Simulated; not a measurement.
# The substitutional impurity Sb_Al in AlN (P6_3mc) at charge −1

One charge state (−1) of a substitutional impurity in AlN (P6_3mc), run in a cell of 72 host atoms with 1 Al taken out and 1 Sb put in.

Program: an electronic-structure code. Level of theory: plane-wave PAW DFT, r2SCAN; relaxation and single points of a defect supercell at fixed charge in a uniform background. Results are calculated unless marked as measured.

### 1. Starting point

The cell holds 72 atoms: 35 Al, 36 N and 1 Sb. Cell: a = 9.320 Å, b = 9.320 Å, c = 9.956 Å, α = 90.0°, β = 90.0°, γ = 120.0°. It derives from AlN (space group P6_3mc). Nearest the centre at fractional (0.444, 0.556, 0.500): Sb34 at 0.00 Å, N11 at 1.89 Å, N43 at 1.89 Å, N35 at 1.89 Å, N40 at 1.90 Å, Al9 at 3.07 Å, Al13 at 3.07 Å, Al41 at 3.07 Å. The cell carries charge −1.

As a file:

```xyz
72
Lattice="9.3196 0.0000 0.0000 -4.6598 8.0710 0.0000 0.0000 0.0000 9.9565" Properties=species:S:1:pos:R:3 pbc="T T T"
Al    1.5533    0.8968    2.4852
Al    0.0000    1.7936    4.9743
N     1.5533    0.8968    4.3848
N     0.0000    1.7936    1.8957
Al    1.5533    0.8968    7.4634
Al    0.0000    1.7936    9.9525
N     1.5533    0.8968    9.3631
N     0.0000    1.7936    6.8739
Al    0.0000    3.5871    2.4852
Al   -1.5533    4.4839    4.9743
N     0.0000    3.5871    4.3848
N    -1.5533    4.4839    1.8957
Al    0.0000    3.5871    7.4634
Al   -1.5533    4.4839    9.9525
N     0.0000    3.5871    9.3631
N    -1.5533    4.4839    6.8739
Al   -1.5533    6.2774    2.4852
Al   -3.1065    7.1742    4.9743
N    -1.5533    6.2774    4.3848
N    -3.1065    7.1742    1.8957
Al   -1.5533    6.2774    7.4634
Al   -3.1065    7.1742    9.9525
N    -1.5533    6.2774    9.3631
N    -3.1065    7.1742    6.8739
Al    4.6598    0.8968    2.4852
Al    3.1065    1.7936    4.9743
N     4.6598    0.8968    4.3848
N     3.1065    1.7936    1.8957
Al    4.6598    0.8968    7.4634
Al    3.1065    1.7936    9.9525
N     4.6598    0.8968    9.3631
N     3.1065    1.7936    6.8739
Al    3.1065    3.5871    2.4852
Sb    1.5533    4.4839    4.9743
N     3.1065    3.5871    4.3848
N     1.5533    4.4839    1.8957
Al    3.1065    3.5871    7.4634
Al    1.5533    4.4839    9.9525
N     3.1065    3.5871    9.3631
N     1.5533    4.4839    6.8739
Al    1.5533    6.2774    2.4852
Al    0.0000    7.1742    4.9743
N     1.5533    6.2774    4.3848
N     0.0000    7.1742    1.8957
Al    1.5533    6.2774    7.4634
Al    0.0000    7.1742    9.9525
N     1.5533    6.2774    9.3631
N     0.0000    7.1742    6.8739
Al    7.7663    0.8968    2.4852
Al    6.2130    1.7936    4.9743
N     7.7663    0.8968    4.3848
N     6.2130    1.7936    1.8957
Al    7.7663    0.8968    7.4634
Al    6.2130    1.7936    9.9525
N     7.7663    0.8968    9.3631
N     6.2130    1.7936    6.8739
Al    6.2130    3.5871    2.4852
Al    4.6598    4.4839    4.9743
N     6.2130    3.5871    4.3848
N     4.6598    4.4839    1.8957
Al    6.2130    3.5871    7.4634
Al    4.6598    4.4839    9.9525
N     6.2130    3.5871    9.3631
N     4.6598    4.4839    6.8739
Al    4.6598    6.2774    2.4852
Al    3.1065    7.1742    4.9743
N     4.6598    6.2774    4.3848
N     3.1065    7.1742    1.8957
Al    4.6598    6.2774    7.4634
Al    3.1065    7.1742    9.9525
N     4.6598    6.2774    9.3631
N     3.1065    7.1742    6.8739
```

The host's dielectric constants go in as inputs: (4.49, 4.49, 4.72) for the electrons alone, (8.15, 8.15, 9.65) with the ions, computed on the host (DFPT, PBEsol, on the r2SCAN cell), and a cell off the functional's own equilibrium shifts the ionic part.

The cell's shortest repeat is 9.3 Å.

Spin is on, and the cell's moment is fixed at 1 μB.

### 2. Relaxing the atoms, r2SCAN

Each atom starts 0.05 Å or so off its site in a random direction: a symmetric start keeps its symmetry, and would miss off-centre moves and Jahn–Teller distortions. Forces are taken at one point at (¼, ¼, ¼). The cell holds 1 electron more than the neutral one, with a uniform background that keeps it neutral on the whole. The electron count is odd, so at least one spin is unpaired; this run locks the moment at 1 μB.

The input, qm1_M1.relax/input.yaml:

```yaml
crystal:
  lattice:
    - [3.10652185, 3.0e-08, 0.0]
    - [-1.55326095, 2.69032682, 0.0]
    - [0.0, 0.0, 4.97823886]
  atoms:
    - { symbol: Al, position: [0.66666667, 0.33333333, 0.49920333] }
    - { symbol: Al, position: [0.33333333, 0.66666667, 0.99920333] }
    - { symbol: "N", position: [0.66666667, 0.33333333, 0.88079667] }
    - { symbol: "N", position: [0.33333333, 0.66666667, 0.38079667] }
  supercell: [3, 3, 2]
  defects: [{ substitution: { at: 33, symbol: Sb } }]
total_charge: -1
basis:
  ecutwfc: 500
  xc_grid: 2
hamiltonian:
  xc: r2scan
  pseudopotentials: { kind: paw, paw: { folder: soft_1 } }
kpoints:
  mp_grid: { grid: [1, 1, 1], shift: [0.25, 0.25, 0.25] }
magnetization:
  spin_polarized: true
  initial_magnetization: 1
  spin_locking: { lock_magnetization: hard }
scf:
  occupations: { method: fixed }
  max_iter: 100
output:
  forces: true
  charged_corrections: { epsilon: [4.49, 4.49, 4.72], static_epsilon: [8.15, 8.15, 9.65] }
relax:
  f_tol: 0.02
  max_steps: 80
  random_displacement: { amplitude: 0.05, seed: 9963 }
checkpoint:
  write: "../qm1_M1.relax.run"
  compress: false
  write_wavefunctions: true
  write_every: 100000
```

Started as:

```console
$ dft run input.yaml --threads 4 --pin off --max-ram 7536MiB --backend cpu --events-out ev --progress --plain --runs-dir out
```

Numbers of over 12 decimals in the logs are rounded to 6 here.

Log:

```text
[... repeated set-up lines and file paths are left out, and long positions are rounded to six places ...]
Warning: This run holds its total moment fixed (magnetization.spin_locking.lock_magnetization: hard) and mixes its density by anderson or broyden (scf.mixing.algorithm, typed or taken by auto). [...]
Engine: dft, x86_64-unknown-linux-gnu
Pseudopotentials: kind: paw
Pseudopotential: Al, paw, valence charge 3, recommended cutoff 500 eV (meta_gga), soft_1/Al.paw
Pseudopotential: N, paw, valence charge 5, recommended cutoff 500 eV (meta_gga), soft_1/N.paw
Pseudopotential: Sb, paw, valence charge 15, recommended cutoff 500 eV (meta_gga), soft_1/Sb.paw
Functional definition: r2SCAN
  parameter k0 = 0.174
  parameter k1 = 0.065
  parameter a1 = 4.9479
  exchange = r2scan_x(k0 = k0, k1 = k1, a1 = a1)
  correlation = r2scan_c
Crystal: 72 atoms, lattice volume = 748.907 Å³
Basis set: ecut = 500 eV, 18913 PW (Γ), exchange–correlation on 144×144×150 points (8 copies of the dense FFT grid, shifted against one another)
Bands: 223, of which v1, the nominal top of the filled ones, is band 151 counted from 1 (150 counted from 0)
Symmetry: 1 space group operations
k-points: 1
Non-local potential: Al, projectors of the file, l = 0: 2, l = 1: 2, l = 2: 1
Non-local potential: N, projectors of the file, l = 0: 2, l = 1: 2, l = 2: 1
Non-local potential: Sb, projectors of the file, l = 0: 2, l = 1: 2, l = 2: 2, l = 3: 1
PAW form: soft (Blöchl's): semilocal exchange-correlation on the pseudo side does not see the compensation charge
PAW frozen core: Al, regenerated for the run's functional (the file was generated under x = pbe(κ = 0.804, μ = 0.219515), c = pbe(β = 0.066725))
PAW frozen core: N, regenerated for the run's functional (the file was generated under x = pbe(κ = 0.804, μ = 0.219515), c = pbe(β = 0.066725))
PAW frozen core: Sb, regenerated for the run's functional (the file was generated under x = pbe(κ = 0.804, μ = 0.219515), c = pbe(β = 0.066725))
PAW one-centre angular grid: Al, 302 points (default); XC on 160 Gauss nodes
PAW one-centre angular grid: N, 302 points (default); XC on 160 Gauss nodes
PAW one-centre angular grid: Sb, 590 points (default); XC on 160 Gauss nodes
Initial density: superposition of atomic densities (chi_scale 0.1, normalization cell, long waves kept (reshape's long-wave potential 0.03 eV rms))
Starting moments: Σ|m| = 1 μB on 72 of 72 sites
Initial wavefunctions: pseudopotential atomic-orbital guess
Functional: x = r2scan, c = r2scan; τ floored in thin density (d = 2e-4 eV/Å³)
SCF iter   1: F=—  HF=-39394.384238 eV  |F-HF|=—  |Δ(HF+E_count)|=         —  Δρ=6.66e-2 (↑6.65e-2 ↓6.66e-2)  dr2=1.64e2  dr2_τ=4.89e0  dr2_m=1.13e-2  M=1.000 μB ∫|m|=1.009 μB  β_m=1.20  ethr=3.10e-3  ⟨swp⟩=4.5  Hψ=1459  notcnv=0  defer=136
preconditioner: auto → Resta (q_TF=auto, 2.344 Å⁻¹)  ε∞=3.3  [insulator: Δε(μ)=0.377 eV  Ē_g=15.227 eV  n_scr=162 (ndim 8)  ℏωp=23.1 eV  f_vac=0.000  ε∞_Penn≈3.3]
spin=Collinear: Resta preconditioning applied to the charge; magnetization (m = ρ↑ − ρ↓) channel mixes plain (no charge-response kernel on spin).
SCF iter   2: F=—  HF=-39362.013040 eV  |F-HF|=—  |Δ(HF+E_count)|=    3.24e1  Δρ=3.44e-2 (↑3.43e-2 ↓3.44e-2)  dr2=4.36e1  dr2_τ=3.70e-1  dr2_m=3.07e-3  M=1.000 μB ∫|m|=1.075 μB  β_m=1.20  ethr=3.10e-3  ⟨swp⟩=3.0  Hψ=773  notcnv=0  defer=136  κ⁻¹=1.0e0(r=1)
SCF iter   3: F=—  HF=-39357.779262 eV  |F-HF|=—  |Δ(HF+E_count)|=    4.23e0  Δρ=1.76e-2 (↑1.76e-2 ↓1.74e-2)  dr2=5.56e0  dr2_τ=5.91e-2  dr2_m=7.17e-3  M=1.000 μB ∫|m|=1.109 μB  β_m=1.20  ethr=3.10e-3  ⟨swp⟩=3.0  Hψ=765  notcnv=0  defer=140  κ⁻¹=6.0e-2(r=2)
SCF iter   4: F=—  HF=-39358.419367 eV  |F-HF|=—  |Δ(HF+E_count)|=   6.40e-1  Δρ=1.18e-2 (↑1.18e-2 ↓1.17e-2)  dr2=2.16e0  dr2_τ=2.96e-2  dr2_m=3.65e-3  M=1.000 μB ∫|m|=1.225 μB  β_m=1.20  ethr=1.85e-3  ⟨swp⟩=2.0  Hψ=396  notcnv=0  defer=140  κ⁻¹=6.1e-3(r=3)
SCF iter   5: F=—  HF=-39358.661941 eV  |F-HF|=—  |Δ(HF+E_count)|=   2.43e-1  Δρ=2.46e-3 (↑1.90e-3 ↓2.46e-3)  dr2=1.25e-1  dr2_τ=1.56e-3  dr2_m=5.59e-3  M=1.000 μB ∫|m|=1.723 μB  β_m=1.20  ethr=7.19e-4  ⟨swp⟩=3.0  Hψ=624  notcnv=0  defer=140  κ⁻¹=4.1e-4(r=4)
SCF iter   6: F=—  HF=-39358.701705 eV  |F-HF|=—  |Δ(HF+E_count)|=   3.98e-2  Δρ=1.58e-3 (↑1.05e-3 ↓1.58e-3)  dr2=5.48e-2  dr2_τ=3.79e-4  dr2_m=2.59e-3  M=1.000 μB ∫|m|=1.922 μB  β_m=1.20  ethr=4.15e-5  ⟨swp⟩=4.0  Hψ=701  notcnv=0  defer=141  κ⁻¹=2.7e-4(r=5)
SCF iter   7: F=—  HF=-39358.714825 eV  |F-HF|=—  |Δ(HF+E_count)|=   1.31e-2  Δρ=1.31e-3 (↑8.52e-4 ↓1.31e-3)  dr2=4.79e-2  dr2_τ=1.79e-4  dr2_m=1.07e-3  M=1.000 μB ∫|m|=2.040 μB  β_m=1.20  ethr=1.82e-5  ⟨swp⟩=3.0  Hψ=692  notcnv=0  defer=141  κ⁻¹=3.2e-5(r=6)
SCF iter   8: F=—  HF=-39358.716431 eV  |F-HF|=—  |Δ(HF+E_count)|=   1.61e-3  Δρ=7.54e-4 (↑6.99e-4 ↓7.54e-4)  dr2=2.19e-2  dr2_τ=6.95e-5  dr2_m=1.03e-4  M=1.000 μB ∫|m|=2.138 μB  β_m=1.20  ethr=1.59e-5  ⟨swp⟩=3.5  Hψ=626  notcnv=0  defer=141  κ⁻¹=1.7e-5(r=7)
SCF iter   9: F=—  HF=-39358.714219 eV  |F-HF|=—  |Δ(HF+E_count)|=   2.21e-3  Δρ=3.07e-4 (↑3.07e-4 ↓2.91e-4)  dr2=1.97e-3  dr2_τ=1.86e-5  dr2_m=2.47e-4  M=1.000 μB ∫|m|=2.148 μB  β_m=1.20  ethr=7.28e-6  ⟨swp⟩=3.5  Hψ=625  notcnv=0  defer=141  κ⁻¹=7.6e-6(r=8)
SCF iter  10: F=—  HF=-39358.714987 eV  |F-HF|=—  |Δ(HF+E_count)|=   7.68e-4  Δρ=1.60e-4 (↑1.40e-4 ↓1.60e-4)  dr2=7.86e-4  dr2_τ=5.18e-6  dr2_m=3.68e-5  M=1.000 μB ∫|m|=2.106 μB  β_m=1.20  ethr=6.56e-7  ⟨swp⟩=3.0  Hψ=754  notcnv=0  defer=141  κ⁻¹=1.1e-5(r=8)
SCF iter  11: F=—  HF=-39358.715041 eV  |F-HF|=—  |Δ(HF+E_count)|=   5.43e-5  Δρ=7.20e-5 (↑7.20e-5 ↓7.07e-5)  dr2=1.29e-4  dr2_τ=9.66e-7  dr2_m=3.21e-6  M=1.000 μB ∫|m|=2.093 μB  β_m=1.20  ethr=2.61e-7  ⟨swp⟩=3.0  Hψ=621  notcnv=0  defer=141  κ⁻¹=3.5e-5(r=8)
SCF iter  12: F=—  HF=-39358.715070 eV  |F-HF|=—  |Δ(HF+E_count)|=   2.92e-5  Δρ=3.86e-5 (↑3.86e-5 ↓3.71e-5)  dr2=3.05e-5  dr2_τ=2.74e-7  dr2_m=2.19e-6  M=1.000 μB ∫|m|=2.090 μB  β_m=1.20  ethr=4.29e-8  ⟨swp⟩=3.0  Hψ=616  notcnv=0  defer=141  κ⁻¹=1.0e-5(r=8)
SCF iter  13: F=—  HF=-39358.715090 eV  |F-HF|=—  |Δ(HF+E_count)|=   2.00e-5  Δρ=2.01e-5 (↑2.01e-5 ↓1.95e-5)  dr2=9.82e-6  dr2_τ=6.17e-8  dr2_m=2.68e-7  M=1.000 μB ∫|m|=2.094 μB  β_m=1.20  ethr=3.32e-9  ⟨swp⟩=5.0  Hψ=1350  notcnv=0  κ⁻¹=5.3e-5(r=8)
SCF iter  14: F=—  HF=-39358.715095 eV  |F-HF|=—  |Δ(HF+E_count)|=   4.32e-6  Δρ=1.00e-5 (↑1.00e-5 ↓9.89e-6)  dr2=1.83e-6  dr2_τ=2.07e-8  dr2_m=8.02e-8  M=1.000 μB ∫|m|=2.096 μB  β_m=1.20  ethr=3.26e-9  ⟨swp⟩=4.0  Hψ=1347  notcnv=0  κ⁻¹=5.4e-5(r=8)
[...]
SCF iter   5: F=—  HF=-39366.521268 eV  |F-HF|=—  |Δ(HF+E_count)|=   4.70e-4  Δρ=3.30e-5 (↑2.91e-5 ↓3.30e-5)  dr2=1.86e-5  dr2_τ=1.16e-7  dr2_m=2.80e-7  M=1.000 μB ∫|m|=1.160 μB  β_m=1.20  ethr=2.74e-8  ⟨swp⟩=3.0  Hψ=728  notcnv=0  defer=132  κ⁻¹=1.4e-3(r=4)
SCF iter   6: F=—  HF=-39366.521270 eV  |F-HF|=—  |Δ(HF+E_count)|=   2.68e-6  Δρ=1.41e-5 (↑1.41e-5 ↓1.41e-5)  dr2=3.77e-6  dr2_τ=2.93e-8  dr2_m=1.08e-7  M=1.000 μB ∫|m|=1.160 μB  β_m=1.20  ethr=6.18e-9  ⟨swp⟩=2.0  Hψ=615  notcnv=0  defer=132  κ⁻¹=6.6e-4(r=5)
SCF iter   7: F=—  HF=-39366.521272 eV  |F-HF|=—  |Δ(HF+E_count)|=   1.38e-6  Δρ=5.88e-6 (↑5.51e-6 ↓5.88e-6)  dr2=6.68e-7  dr2_τ=5.16e-9  dr2_m=2.57e-8  M=1.000 μB ∫|m|=1.160 μB  β_m=1.20  ethr=1.25e-9  ⟨swp⟩=2.0  Hψ=615  notcnv=0  defer=132  κ⁻¹=8.1e-5(r=6)
SCF iter   8: F=—  HF=-39366.521272 eV  |F-HF|=—  |Δ(HF+E_count)|=   6.50e-7  Δρ=2.83e-6 (↑2.73e-6 ↓2.83e-6)  dr2=1.65e-7  dr2_τ=1.13e-9  dr2_m=1.39e-9  M=1.000 μB ∫|m|=1.160 μB  β_m=1.20  ethr=2.22e-10  ⟨swp⟩=3.0  Hψ=834  notcnv=0  defer=132  κ⁻¹=1.7e-5(r=7)
SCF iter   9: F=—  HF=-39366.521272 eV  |F-HF|=—  |Δ(HF+E_count)|=   1.19e-7  Δρ=1.56e-6 (↑1.56e-6 ↓1.52e-6)  dr2=4.13e-8  dr2_τ=3.10e-10  dr2_m=5.13e-10  M=1.000 μB ∫|m|=1.160 μB  β_m=1.20  ethr=3.32e-11  ⟨swp⟩=4.0  Hψ=1277  notcnv=0  κ⁻¹=3.1e-6(r=8)
SCF iter  10: F=-39366.521273 eV  HF=-39366.521273 eV  |F-HF|=3.05e-9  |Δ(HF+E_count)|=   3.36e-8  Δρ=6.45e-7 (↑6.45e-7 ↓6.14e-7)  dr2=5.63e-9  dr2_τ=6.17e-11  dr2_m=1.54e-10  M=1.000 μB ∫|m|=1.160 μB  ethr=1.37e-11  ⟨swp⟩=4.0  Hψ=1275  notcnv=0
SCF 13 converged in 10 iterations: F = -39366.521273 eV  dr2 = 5.63e-9
relax step  13: F+E_penalty+E_count = -39366.52127253 eV  Δ(F+E_penalty+E_count) = -3.787e-4 eV  max|allowed force component| = 1.506e-2 eV/Å  Δτ_max = 0.0175 Å  (10 SCF iters, accepted)
NSCF: frozen V_eff on 1 k-points
the band table was solved once a step of the walk had ended and its energy, with any forces and stress, was formed, with the checks that follow a solve (2403 applications of the Hamiltonian). They found nothing against the state; [...]
iter 1 solved again at ethr=1.87e-12 eV; its pass at ethr=3.10e-3 eV (dr2=5.64e-9 eV) is discarded
SCF iter   1: F=—  HF=-39366.521273 eV  |F-HF|=—  |Δ(HF+E_count)|=         —  Δρ=6.45e-7 (↑6.45e-7 ↓6.14e-7)  dr2=5.63e-9  dr2_τ=6.17e-11  dr2_m=1.54e-10  M=1.000 μB ∫|m|=1.160 μB  β_m=1.20  ethr=1.87e-12  ⟨swp⟩=2.0  Hψ=1499  notcnv=0
SCF iter   2: F=-39366.521273 eV  HF=-39366.521273 eV  |F-HF|=1.85e-9  |Δ(HF+E_count)|=   1.75e-9  Δρ=4.64e-7 (↑4.64e-7 ↓4.47e-7)  dr2=3.20e-9  dr2_τ=2.36e-11  dr2_m=1.20e-11  M=1.000 μB ∫|m|=1.160 μB  ethr=1.87e-12  ⟨swp⟩=3.0  Hψ=866  notcnv=0
SCF 14 converged in 2 iterations: F = -39366.521273 eV  dr2 = 3.20e-9
NSCF: frozen V_eff on 1 k-points
the band table was solved once a step of the walk had ended and its energy, with any forces and stress, was formed, with the checks that follow a solve (1582 applications of the Hamiltonian). They found nothing against the state; [...]
SCF converged after 2 iterations
Stability not checked: this state was not tested for a lower state beside it, because the mixer in use, unlike msr1, does not test its closes by its own steps (another_mixer; see scf.mixing.algorithm and scf.lower_state_search)
Magnetization: 1.0000 μB (151.0000 up, 150.0000 down)
Absolute magnetization: 1.1655 μB (∫|ρ↑−ρ↓|, with the PAW one-centre terms)
Spin contamination: 0.0081 ħ² per cell (⟨S²⟩ above its minimum at these occupations)
Per-site moments (μB) at R_I (Å): [(4.06857117485438e-5, 0.770745), (-0.00085788, 0.766984), (-0.000424665, 0.776874), [... 69 left out ...]
Free energy (F): -39366.521273 eV
Harris-Foulkes:  -39366.521273 eV  (|F-HF|=1.85e-9)
Internal energy: -39366.521273 eV  (E = F + TS)
E sigma→0 (E₀):  -39366.521273 eV
Fermi energy:    10.645972 (↑ 10.645972, ↓ 9.364345) eV
--- Per-component energies (eV) ---
  E_band       = 304.749422
  E_kinetic    = 5853.439085
  E_local      = -9422.720230  (includes V_loc(G=0)·N_el)
  E_nonlocal   = 1957.856146
  E_hartree    = 3633.908985
  E_xc         = -3538.845827
  E_vxc        = -4331.219063  (∫ρ·V_xc dr)
  E_paw        = -25872.851124  (= ΣΔE_a)
  E_vpaw       = -1252.254992  (= ΣTr[D̂ρ^β])
  E_aug_tail   = 0.000385  (compensation charges beyond the density's cutoff)
  E_vtau       = 231.830062  (kinetic-family band-sum trace: ∫τ·v_τ [+ j·A + Jᵃ·Aᵃ] dr)
  E_ewald      = -11974.646634
  E_core_change = -2.662059  (= ΣΔE_core)
  E_smearing   = -0.000000  (= −TS)
  E_closure    = -0.000000  (closes the sum)
  E_deformation_potential = -17.514353  (in the stress; not in F)
  Σ components = -39366.521273   (vs F -39366.521273, Δ=0.00e0)
--- Forces (eV/Å), atoms counted from 1 ---
  atom   1  Al    -0.00131111    -0.00102513    -0.00064591
  atom   2  Al     0.00137167     0.00262869    -0.00029232
  [... 6 atoms left out ...]
  atom   9  Al     0.00110872    -0.00093795     0.00299714
  [... 1 atom left out ...]
  atom  11  N     -0.00632630     0.00125578     0.00325026
  [... 1 atom left out ...]
  atom  13  Al    -0.00143268     0.00181589     0.00032909
  [... 20 atoms left out ...]
  atom  34  Sb    -0.00048449    -0.01506818     0.00704396
  atom  35  N     -0.00073601     0.00810557     0.00486462
  [... 1 atom left out ...]
  atom  37  Al     0.00066498    -0.00410089     0.00537799
  [... 2 atoms left out ...]
  atom  40  N      0.00168553    -0.00308376    -0.00385064
  atom  41  Al    -0.00030112     0.00070601    -0.00053618
  [... 1 atom left out ...]
  atom  43  N     -0.00014659     0.00845176    -0.00939184
  [... 1 atom left out ...]
  atom  45  Al    -0.00174695     0.00003829    -0.00162786
  [... 27 atoms left out ...]
  max |Σ_I F_I| component: 1.88e-2 eV/Å
--- Charged-cell corrections in eV (Makov–Payne, q = -1.000 e, ε = [8.150, 8.150, 9.650]) ---
  F (periodic)     = -39366.521273  (uncorrected; the corrections below are reported, never added to it)
  E_corr1          = +0.262777  (monopole, q²α_M/2ε̄L, of the cell on which ε is isotropic)
  F Makov-Payne    = -39366.258495  (F + E_corr1; no measured alignment; for a localised charge, not one spread in a band: unchecked)
  no potential alignment in this run, which stands beside a crystal: run the host's input off dft write-host-input, and read the two finished runs by dft place-levels (neither reads a slab, a wire or a sheet, whose cell leaves a vacuum)
--- Band table (eV) ---
  k-point 0 ↑: bands = ["-20.5132", "-20.4823", "-20.4002", "-20.3861", [... 215 left out ...] "18.2548", "18.3636", "18.4798", "18.6517"]
  k-point 0 ↓: bands = ["-20.5045", "-20.4703", "-20.3394", "-20.3228", [... 215 left out ...] "18.2814", "18.3831", "18.5200", "18.7129"]
--- Relaxed structure (13 steps of the walk, 11 accepted, 0 SCFs on fresh bases) ---
  F+E_penalty+E_count = -39366.52127253 eV   max|allowed force component| = 1.506e-2 eV/Å
  atoms:
    - { symbol: Al, position: [0.221011, 0.109923, 0.249680] }
    - { symbol: Al, position: [0.110360, 0.224225, 0.497600] }
    [... 6 atoms left out ...]
    - { symbol: Al, position: [0.220081, 0.443695, 0.237318] }
    [... 1 atom left out ...]
    - { symbol: N, position: [0.197571, 0.433625, 0.421486] }
    [... 1 atom left out ...]
    - { symbol: Al, position: [0.219408, 0.442529, 0.760665] }
    [... 20 atoms left out ...]
    - { symbol: Sb, position: [0.463995, 0.560629, 0.516930] }
    - { symbol: N, position: [0.563685, 0.429933, 0.419761] }
    [... 1 atom left out ...]
    - { symbol: Al, position: [0.560456, 0.443394, 0.763860] }
    [... 2 atoms left out ...]
    - { symbol: N, position: [0.446075, 0.556527, 0.773979] }
    - { symbol: Al, position: [0.553678, 0.777416, 0.234318] }
    [... 1 atom left out ...]
    - { symbol: N, position: [0.559548, 0.795539, 0.421762] }
    [... 1 atom left out ...]
    - { symbol: Al, position: [0.560921, 0.783818, 0.763726] }
    [... 27 atoms left out ...]
```

It took 4.2 min on 4 threads of Intel Xeon Platinum 8488C (Sapphire Rapids), shared host; peak memory 2.8 GiB.

Step by step:

| step | energy less that of the first step (eV) | largest force component (eV/Å) |
| --- | --- | --- |
| 1 | 0.0000 | 6.8008 |
| 2 | -4.5434 | 3.7738 |
| 3 | -6.9201 | 1.6960 |
| 4 | -7.5303 | 0.7733 |
| 5 | -7.6297 | 0.6323 |
| 6 | -7.7037 | 1.3565 |
| 7 | -7.7944 | 0.2177 |
| 8 | -7.8028 | 0.1326 |
| 9 | -7.8048 | 0.0420 |
| 10 | -7.8016 | 0.1459 |
| 11 | -7.8058 | 0.0222 |
| 12 | -7.8034 | 0.1390 |
| 13 | -7.8062 | 0.0151 |

Relaxation steps 10, 12 were tried and not accepted.

The atoms that moved most (Å, from the sites as typed, ahead of the random displacement, the mean shift of all atoms taken out):

| atom | dx | dy | dz | length |
| --- | --- | --- | --- | --- |
| N40 | 0.010 | 0.009 | 0.829 | 0.830 |
| N35 | 0.143 | -0.116 | -0.208 | 0.278 |
| N11 | -0.180 | -0.086 | -0.191 | 0.276 |
| N43 | -0.046 | 0.144 | -0.188 | 0.242 |
| Sb34 | 0.158 | 0.042 | 0.170 | 0.236 |
| Al38 | -0.006 | 0.000 | -0.226 | 0.226 |
| N47 | -0.004 | 0.126 | 0.123 | 0.176 |
| Al33 | 0.000 | -0.013 | -0.169 | 0.170 |

The largest force component ends at 0.0151 eV/Å, within the tolerance of 0.02 eV/Å. The energy fell by 7.81 eV, counted from the randomly displaced start.

Neighbours of Sb34 at the end:

| atom | distance (Å) |
| --- | --- |
| N35 | 2.101 |
| N43 | 2.129 |
| N11 | 2.352 |
| N40 | 2.564 |
| Al58 | 2.927 |
| Al66 | 2.956 |
| Al37 | 3.005 |
| Al45 | 3.050 |
| Al26 | 3.090 |

(Part 1 of 2 ends here.)

[Logs are printed without paths, hosts, clocks, repeated set-up lines and the standing remarks that a program may print on its own settings, such as how far it seeks lower states.]

[Hosts, paths, dates, database ids (printed as entryN), source tags and the programs' standing remarks are cut or masked in the printed files.]

[A defect's name tells the site on which it was built; relaxed atoms can leave that site.]

[For some hosts the program warned that the k-mesh of the response run may be too coarse for force constants and the static dielectric constant; such warnings are not shown here.]
